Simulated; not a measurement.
# MgO (Fm-3m): F_O, q = +1

How does the lattice of MgO (Fm-3m) respond to F_O at charge +1, and which states lie at the filling edge? The model is a cell of 54 host atoms with 1 O taken out and 1 F put in.

Main program and level: unnamed code; plane-wave PAW DFT, r2SCAN; relaxation and single points of a defect supercell at fixed charge in a uniform background.

## Step 1: Starting point

The cell holds 54 atoms: 27 Mg, 26 O and 1 F. Cell: a = 8.925 Å, b = 8.925 Å, c = 8.925 Å, α = 60.0°, β = 60.0°, γ = 60.0°. It derives from MgO (space group Fm-3m). Nearest the centre at fractional (0.500, 0.500, 0.500): F28 at 0.00 Å, Mg51 at 2.10 Å, Mg47 at 2.10 Å, Mg35 at 2.10 Å, Mg45 at 2.10 Å, Mg29 at 2.10 Å, Mg33 at 2.10 Å, O30 at 2.98 Å. The cell carries charge +1.

Structure file:

```xyz
54
Lattice="0.0000 6.3112 6.3112 6.3112 0.0000 6.3112 6.3112 6.3112 0.0000" Properties=species:S:1:pos:R:3 pbc="T T T"
Mg    0.0000    0.0000    0.0000
O     2.1037    2.1037    2.1037
Mg    2.1037    2.1037    0.0000
O     4.2075    4.2075    2.1037
Mg    4.2075    4.2075    0.0000
O     6.3112    6.3112    2.1037
Mg    2.1037    0.0000    2.1037
O     4.2075    2.1037    4.2075
Mg    4.2075    2.1037    2.1037
O     6.3112    4.2075    4.2075
Mg    6.3112    4.2075    2.1037
O     8.4150    6.3112    4.2075
Mg    4.2075    0.0000    4.2075
O     6.3112    2.1037    6.3112
Mg    6.3112    2.1037    4.2075
O     8.4150    4.2075    6.3112
Mg    8.4150    4.2075    4.2075
O    10.5187    6.3112    6.3112
Mg    0.0000    2.1037    2.1037
O     2.1037    4.2075    4.2075
Mg    2.1037    4.2075    2.1037
O     4.2075    6.3112    4.2075
Mg    4.2075    6.3112    2.1037
O     6.3112    8.4150    4.2075
Mg    2.1037    2.1037    4.2075
O     4.2075    4.2075    6.3112
Mg    4.2075    4.2075    4.2075
F     6.3112    6.3112    6.3112
Mg    6.3112    6.3112    4.2075
O     8.4150    8.4150    6.3112
Mg    4.2075    2.1037    6.3112
O     6.3112    4.2075    8.4150
Mg    6.3112    4.2075    6.3112
O     8.4150    6.3112    8.4150
Mg    8.4150    6.3112    6.3112
O    10.5187    8.4150    8.4150
Mg    0.0000    4.2075    4.2075
O     2.1037    6.3112    6.3112
Mg    2.1037    6.3112    4.2075
O     4.2075    8.4150    6.3112
Mg    4.2075    8.4150    4.2075
O     6.3112   10.5187    6.3112
Mg    2.1037    4.2075    6.3112
O     4.2075    6.3112    8.4150
Mg    4.2075    6.3112    6.3112
O     6.3112    8.4150    8.4150
Mg    6.3112    8.4150    6.3112
O     8.4150   10.5187    8.4150
Mg    4.2075    4.2075    8.4150
O     6.3112    6.3112   10.5187
Mg    6.3112    6.3112    8.4150
O     8.4150    8.4150   10.5187
Mg    8.4150    8.4150    8.4150
O    10.5187   10.5187   10.5187
```

The host's dielectric constants go in as inputs: 3.24 for the electrons alone, 10.37 with the ions, from a response run on this crystal (DFPT, PBEsol) at that run's own cell.

The cell's shortest repeat is 8.9 Å.

## Step 2: Relaxation, r2SCAN

Random displacements of about 0.05 Å break the site symmetry at the start, so that the relaxation can reach a distorted minimum if there is one. Forces are taken at one point at (¼, ¼, ¼). The cell holds 1 electron fewer than the neutral one, with a uniform background that keeps it neutral on the whole.

Contents of qp1.relax/input.yaml:

```yaml
crystal:
  lattice:
    - [0.0, 2.10374764, 2.10374764]
    - [2.10374764, 0.0, 2.10374764]
    - [2.10374764, 2.10374764, 0.0]
  atoms:
    - { symbol: Mg, position: [0.0, 0.0, 0.0] }
    - { symbol: O, position: [0.5, 0.5, 0.5] }
  supercell: [3, 3, 3]
  defects: [{ substitution: { at: 27, symbol: F } }]
total_charge: 1
basis:
  ecutwfc: 500
  xc_grid: 2
hamiltonian:
  xc: r2scan
  pseudopotentials: { kind: paw, paw: { folder: soft_1 } }
kpoints:
  mp_grid: { grid: [1, 1, 1], shift: [0.25, 0.25, 0.25] }
scf:
  occupations: { method: fixed }
  max_iter: 60
output:
  forces: true
  charged_corrections: { epsilon: 3.24, static_epsilon: 10.37 }
relax:
  f_tol: 0.02
  max_steps: 80
  random_displacement: { amplitude: 0.05, seed: 3304 }
checkpoint:
  write: "../qp1.relax.run"
  compress: false
  write_wavefunctions: true
  write_every: 100000
```

Launch:

```
> dft run input.yaml --threads 4 --pin off --max-ram 7536MiB --backend cpu --events-out ev --progress --plain --runs-dir out
```

Numbers of over 12 decimals in the logs are rounded to 6 here.

The program printed:

```text
[... repeated set-up lines and file paths are left out, and long positions are rounded to six places ...]
Engine: dft, aarch64-unknown-linux-gnu
Pseudopotentials: kind: paw
Pseudopotential: Mg, paw, valence charge 10, recommended cutoff 500 eV (meta_gga), soft_1/Mg.paw
Pseudopotential: O, paw, valence charge 6, recommended cutoff 500 eV (meta_gga), soft_1/O.paw
Pseudopotential: F, paw, valence charge 7, recommended cutoff 500 eV (meta_gga), soft_1/F.paw
Functional definition: r2SCAN
  parameter k0 = 0.174
  parameter k1 = 0.065
  parameter a1 = 4.9479
  exchange = r2scan_x(k0 = k0, k1 = k1, a1 = a1)
  correlation = r2scan_c
Crystal: 54 atoms, lattice volume = 502.776 Å³
Basis set: ecut = 500 eV, 12675 PW (Γ), exchange–correlation on 144×144×144 points (8 copies of the dense FFT grid, shifted against one another)
Bands: 270, of which v1, the nominal top of the filled ones, is band 216 counted from 1 (215 counted from 0)
Symmetry: 1 space group operations
k-points: 1
Non-local potential: Mg, projectors of the file, l = 0: 3, l = 1: 2, l = 2: 1
Non-local potential: O, projectors of the file, l = 0: 2, l = 1: 2, l = 2: 1
Non-local potential: F, projectors of the file, l = 0: 2, l = 1: 2, l = 2: 1
PAW form: soft (Blöchl's): semilocal exchange-correlation on the pseudo side does not see the compensation charge
PAW frozen core: Mg, regenerated for the run's functional (the file was generated under x = pbe(κ = 0.804, μ = 0.219515), c = pbe(β = 0.066725))
PAW frozen core: O, regenerated for the run's functional (the file was generated under x = pbe(κ = 0.804, μ = 0.219515), c = pbe(β = 0.066725))
PAW frozen core: F, regenerated for the run's functional (the file was generated under x = pbe(κ = 0.804, μ = 0.219515), c = pbe(β = 0.066725))
PAW one-centre angular grid: Mg, 302 points (default); XC on 224 Gauss nodes
PAW one-centre angular grid: O, 302 points (default); XC on 160 Gauss nodes
PAW one-centre angular grid: F, 302 points (default); XC on 160 Gauss nodes
Initial density: superposition of atomic densities (chi_scale 0.1, normalization cell, long waves kept (reshape's long-wave potential 0.25 eV rms))
Initial wavefunctions: pseudopotential atomic-orbital guess
Functional: x = r2scan, c = r2scan; τ floored in thin density (d = 2e-4 eV/Å³)
SCF iter   1: F=—  HF=-67701.701146 eV  |F-HF|=—  |Δ(HF+E_count)|=         —  Δρ=1.10e-1  dr2=4.95e1  dr2_τ=2.50e0  ethr=3.10e-3  ⟨swp⟩=4.0  Hψ=772  notcnv=0  defer=52
preconditioner: auto → Resta (q_TF=auto, 2.660 Å⁻¹)  ε∞=3.0  [insulator: Δε(μ)=3.359 eV  Ē_g=17.187 eV  n_scr=168 (ndim 8)  ℏωp=24.3 eV  f_vac=0.000  ε∞_Penn≈3.0]
SCF iter   2: F=—  HF=-67700.755963 eV  |F-HF|=—  |Δ(HF+E_count)|=   9.45e-1  Δρ=5.13e-2  dr2=8.98e0  dr2_τ=6.80e-1  ethr=3.10e-3  ⟨swp⟩=4.0  Hψ=571  notcnv=0  defer=51
SCF iter   3: F=—  HF=-67702.739100 eV  |F-HF|=—  |Δ(HF+E_count)|=    1.98e0  Δρ=2.16e-2  dr2=2.20e0  dr2_τ=1.27e-1  ethr=2.08e-3  ⟨swp⟩=2.0  Hψ=399  notcnv=0  defer=51
SCF iter   4: F=—  HF=-67703.614891 eV  |F-HF|=—  |Δ(HF+E_count)|=   8.76e-1  Δρ=4.23e-3  dr2=8.76e-2  dr2_τ=5.01e-3  ethr=5.09e-4  ⟨swp⟩=3.0  Hψ=486  notcnv=0  defer=52
SCF iter   5: F=—  HF=-67703.645488 eV  |F-HF|=—  |Δ(HF+E_count)|=   3.06e-2  Δρ=1.33e-3  dr2=5.90e-3  dr2_τ=6.82e-4  ethr=2.03e-5  ⟨swp⟩=4.0  Hψ=482  notcnv=0  defer=52
SCF iter   6: F=—  HF=-67703.648975 eV  |F-HF|=—  |Δ(HF+E_count)|=   3.49e-3  Δρ=8.71e-4  dr2=2.61e-3  dr2_τ=3.31e-4  ethr=1.37e-6  ⟨swp⟩=2.0  Hψ=380  notcnv=0  defer=52
SCF iter   7: F=—  HF=-67703.648493 eV  |F-HF|=—  |Δ(HF+E_count)|=   4.83e-4  Δρ=8.25e-5  dr2=1.82e-5  dr2_τ=2.86e-6  ethr=6.05e-7  ⟨swp⟩=2.0  Hψ=334  notcnv=0  defer=52
SCF iter   8: F=-67703.648512 eV  HF=-67703.648513 eV  |F-HF|=1.38e-6  |Δ(HF+E_count)|=   2.07e-5  Δρ=2.73e-5  dr2=2.40e-6  dr2_τ=2.58e-7  ethr=2.31e-9  ⟨swp⟩=4.0  Hψ=813  notcnv=0
SCF 1 converged in 8 iterations: F = -67703.648512 eV  dr2 = 2.40e-6
  greatest PAW one-centre occupation: 1.000 electrons in one spin orbital (limit 2), on the Mg atom at site 12 (counted from 0), in its partial waves of l = 0
relax step   1: F+E_penalty+E_count = -67703.64851199 eV  Δ(F+E_penalty+E_count) = +0.000e0 eV  max|allowed force component| = 2.533e0 eV/Å  Δτ_max = 0.0000 Å  (8 SCF iters, dr2 threshold 1.00e-5 eV, accepted)
[... the SCF cycles and remarks between the steps are left out from here to the last step ...]
relax step   2: F+E_penalty+E_count = -67704.84196826 eV  Δ(F+E_penalty+E_count) = -1.193e0 eV  max|allowed force component| = 8.507e-1 eV/Å  Δτ_max = 0.0957 Å  (6 SCF iters, dr2 threshold 1.00e-4 eV, accepted)
relax step   3: F+E_penalty+E_count = -67705.15499761 eV  Δ(F+E_penalty+E_count) = -3.130e-1 eV  max|allowed force component| = 2.272e-2 eV/Å  Δτ_max = 0.0544 Å  (6 SCF iters, dr2 threshold 4.52e-5 eV, accepted)
relax step   4: F+E_penalty+E_count = -67705.15499875 eV  Δ(F+E_penalty+E_count) = -1.147e-6 eV  max|allowed force component| = 2.236e-2 eV/Å  Δτ_max = 0.0000 Å  (3 SCF iters, accepted)
SCF iter   1: F=—  HF=-67705.154525 eV  |F-HF|=—  |Δ(HF+E_count)|=         —  Δρ=2.48e-4  dr2=1.96e-4  dr2_τ=1.56e-3  ethr=3.98e-7  ⟨swp⟩=5.0  Hψ=479  notcnv=0  defer=52
SCF iter   2: F=—  HF=-67705.154620 eV  |F-HF|=—  |Δ(HF+E_count)|=   9.50e-5  Δρ=1.17e-4  dr2=4.68e-5  dr2_τ=3.85e-6  ethr=4.55e-8  ⟨swp⟩=2.0  Hψ=479  notcnv=0  defer=52
SCF iter   3: F=—  HF=-67705.155199 eV  |F-HF|=—  |Δ(HF+E_count)|=   5.79e-4  Δρ=2.37e-5  dr2=1.71e-6  dr2_τ=3.13e-7  ethr=1.08e-8  ⟨swp⟩=2.0  Hψ=441  notcnv=0  defer=45
SCF iter   4: F=—  HF=-67705.155200 eV  |F-HF|=—  |Δ(HF+E_count)|=   6.96e-7  Δρ=8.33e-6  dr2=1.88e-7  dr2_τ=2.74e-8  ethr=3.97e-10  ⟨swp⟩=2.0  Hψ=440  notcnv=0  defer=45
SCF iter   5: F=-67705.155200 eV  HF=-67705.155200 eV  |F-HF|=5.33e-9  |Δ(HF+E_count)|=   9.31e-8  Δρ=3.02e-6  dr2=2.45e-8  dr2_τ=3.23e-9  ethr=2.31e-11  ⟨swp⟩=4.0  Hψ=772  notcnv=0
SCF 5 converged in 5 iterations: F = -67705.155200 eV  dr2 = 2.45e-8
relax step   5: F+E_penalty+E_count = -67705.15519972 eV  Δ(F+E_penalty+E_count) = -2.010e-4 eV  max|allowed force component| = 8.996e-4 eV/Å  Δτ_max = 0.0043 Å  (5 SCF iters, accepted)
NSCF: frozen V_eff on 1 k-points
the band table was solved once a step of the walk had ended and its energy, with any forces and stress, was formed, with the checks that follow a solve (1080 applications of the Hamiltonian). They found nothing against the state; [...]
iter 1 solved again at ethr=5.68e-12 eV; its pass at ethr=3.10e-3 eV (dr2=2.45e-8 eV) is discarded
SCF iter   1: F=—  HF=-67705.155200 eV  |F-HF|=—  |Δ(HF+E_count)|=         —  Δρ=3.02e-6  dr2=2.45e-8  dr2_τ=3.23e-9  ethr=5.68e-12  ⟨swp⟩=1.0  Hψ=751  notcnv=0
SCF iter   2: F=-67705.155200 eV  HF=-67705.155200 eV  |F-HF|=4.89e-9  |Δ(HF+E_count)|=   5.91e-9  Δρ=1.56e-6  dr2=6.55e-9  dr2_τ=7.22e-10  ethr=5.68e-12  ⟨swp⟩=3.0  Hψ=598  notcnv=0
SCF 6 converged in 2 iterations: F = -67705.155200 eV  dr2 = 6.55e-9
NSCF: frozen V_eff on 1 k-points
the band table was solved once a step of the walk had ended and its energy, with any forces and stress, was formed, with the checks that follow a solve (779 applications of the Hamiltonian). They found nothing against the state; [...]
SCF converged after 2 iterations
Free energy (F): -67705.155200 eV
Harris-Foulkes:  -67705.155200 eV  (|F-HF|=4.89e-9)
Internal energy: -67705.155200 eV  (E = F + TS)
E sigma→0 (E₀):  -67705.155200 eV
Fermi energy:    7.660881 eV
--- Per-component energies (eV) ---
  E_band       = -8463.738639
  E_kinetic    = 6621.607212
  E_local      = -45961.245037  (includes V_loc(G=0)·N_el)
  E_nonlocal   = 6693.650884
  E_hartree    = 15295.004803
  E_xc         = -2661.375406
  E_vxc        = -3835.842518  (∫ρ·V_xc dr)
  E_paw        = -12712.334754  (= ΣΔE_a)
  E_vpaw       = -2817.994455  (= ΣTr[D̂ρ^β])
  E_aug_tail   = 0.007706  (compensation charges beyond the density's cutoff)
  E_vtau       = 246.067487  (kinetic-family band-sum trace: ∫τ·v_τ [+ j·A + Jᵃ·Aᵃ] dr)
  E_ewald      = -34978.901127
  E_core_change = -1.569479  (= ΣΔE_core)
  E_smearing   = -0.000000  (= −TS)
  E_closure    = -0.000000  (closes the sum)
  E_deformation_potential = 18.321157  (in the stress; not in F)
  Σ components = -67705.155200   (vs F -67705.155200, Δ=0.00e0)
--- Forces (eV/Å), atoms counted from 1 ---
  atom   1  Mg    -0.00010935     0.00007072    -0.00008549
  atom   2  O     -0.00041093    -0.00012291    -0.00008814
  [... 9 atoms left out ...]
  atom  12  O     -0.00108144     0.00022953     0.00034154
  [... 15 atoms left out ...]
  atom  28  F      0.00007849     0.00049263     0.00015616
  atom  29  Mg     0.00019707     0.00029809    -0.00028779
  atom  30  O      0.00011049     0.00053188    -0.00019071
  [... 1 atom left out ...]
  atom  32  O     -0.00011556     0.00049813    -0.00080071
  atom  33  Mg     0.00013826     0.00037521     0.00034201
  [... 1 atom left out ...]
  atom  35  Mg    -0.00009734    -0.00025648    -0.00062227
  [... 9 atoms left out ...]
  atom  45  Mg    -0.00046324     0.00028895     0.00031743
  [... 1 atom left out ...]
  atom  47  Mg    -0.00065031     0.00045401    -0.00068936
  [... 3 atoms left out ...]
  atom  51  Mg    -0.00066962    -0.00003876    -0.00018043
  [... 3 atoms left out ...]
  max |Σ_I F_I| component: 1.00e-2 eV/Å
--- Charged-cell corrections in eV (Makov–Payne, q = +1.000 e, ε = 10.370) ---
  F (periodic)     = -67705.155200  (uncorrected; the corrections below are reported, never added to it)
  E_corr1          = +0.252188  (monopole, q²α_M/2εL)
  F Makov-Payne    = -67704.903012  (F + E_corr1; no measured alignment; for a localised charge, not one spread in a band: unchecked)
  no potential alignment in this run, which stands beside a crystal: run the host's input off dft write-host-input, and read the two finished runs by dft place-levels (neither reads a slab, a wire or a sheet, whose cell leaves a vacuum)
--- Band table (eV) ---
  k-point 0: bands = ["-67.4267", "-67.4253", "-67.4252", "-67.4252", [... 262 left out ...] "21.1344", "21.3434", "21.3434", "21.4004"]
--- Relaxed structure (5 steps of the walk, 5 accepted, 0 SCFs on fresh bases) ---
  F+E_penalty+E_count = -67705.15519972 eV   max|allowed force component| = 8.996e-4 eV/Å
  atoms:
    - { symbol: Mg, position: [0.000285, -0.000300, 1.6800956251843417e-5] }
    - { symbol: O, position: [0.166775, 0.166192, 0.166512] }
    [... 9 atoms left out ...]
    - { symbol: O, position: [0.170143, 0.499705, 0.830154] }
    [... 15 atoms left out ...]
    - { symbol: F, position: [0.500273, 0.499696, 0.500010] }
    - { symbol: Mg, position: [0.325620, 0.325040, 0.674616] }
    - { symbol: O, position: [0.500280, 0.499707, 0.830107] }
    [... 1 atom left out ...]
    - { symbol: O, position: [0.500284, 0.829836, 0.169875] }
    - { symbol: Mg, position: [0.325610, 0.674308, 0.325348] }
    [... 1 atom left out ...]
    - { symbol: Mg, position: [0.325676, 0.674370, 0.674680] }
    [... 9 atoms left out ...]
    - { symbol: Mg, position: [0.674876, 0.325043, 0.325361] }
    [... 1 atom left out ...]
    - { symbol: Mg, position: [0.674941, 0.325105, 0.674676] }
    [... 3 atoms left out ...]
    - { symbol: Mg, position: [0.674944, 0.674370, 0.325409] }
    [... 3 atoms left out ...]
```

Elapsed: 59 s, on 4 threads of Arm Neoverse V1, shared host; peak memory 1.5 GiB.

The steps of the relaxation:

```
step  energy less that of the first step (eV)  largest force component (eV/Å)
   1                                   0.0000                          2.5331
   2                                  -1.1935                          0.8507
   3                                  -1.5065                          0.0227
   4                                  -1.5065                          0.0224
   5                                  -1.5067                          0.0009
```

The atoms that moved most (Å, from the sites as typed, ahead of the random displacement, the mean shift of all atoms taken out):

```
atom      dx      dy      dz  length
Mg33   0.000  -0.101   0.000   0.101
Mg35   0.101   0.000   0.000   0.101
Mg51   0.000   0.000   0.101   0.101
Mg47   0.000   0.101   0.000   0.101
Mg29   0.000   0.000  -0.101   0.101
Mg45  -0.101   0.000   0.000   0.101
 O46   0.000  -0.020  -0.020   0.029
 O34  -0.020   0.000  -0.020   0.029
```

The largest force component ends at 0.0009 eV/Å, within the tolerance of 0.02 eV/Å. The energy fell by 1.51 eV, counted from the randomly displaced start.

Neighbours of F28 at the end:

```
atom  distance (Å)
Mg45         2.205
Mg29         2.205
Mg33         2.205
Mg47         2.205
Mg35         2.205
Mg51         2.205
 O26         2.946
 O22         2.946
 O10         2.946
 O46         2.946
 O34         2.946
 O30         2.946
 O24         2.947
 O44         2.947
 O40         2.947
 O16         2.947
```

[end of part 1 of 2]

[Logs are printed without paths, hosts, clocks, repeated set-up lines and the standing remarks that a program may print on its own settings, such as how far it seeks lower states.]

[Hosts, paths, dates, database ids (printed as entryN), source tags and the programs' standing remarks are cut or masked in the printed files.]

[A defect's name tells the site on which it was built; relaxed atoms can leave that site.]

[For some hosts the program warned that the k-mesh of the response run may be too coarse for force constants and the static dielectric constant; such warnings are not shown here.]
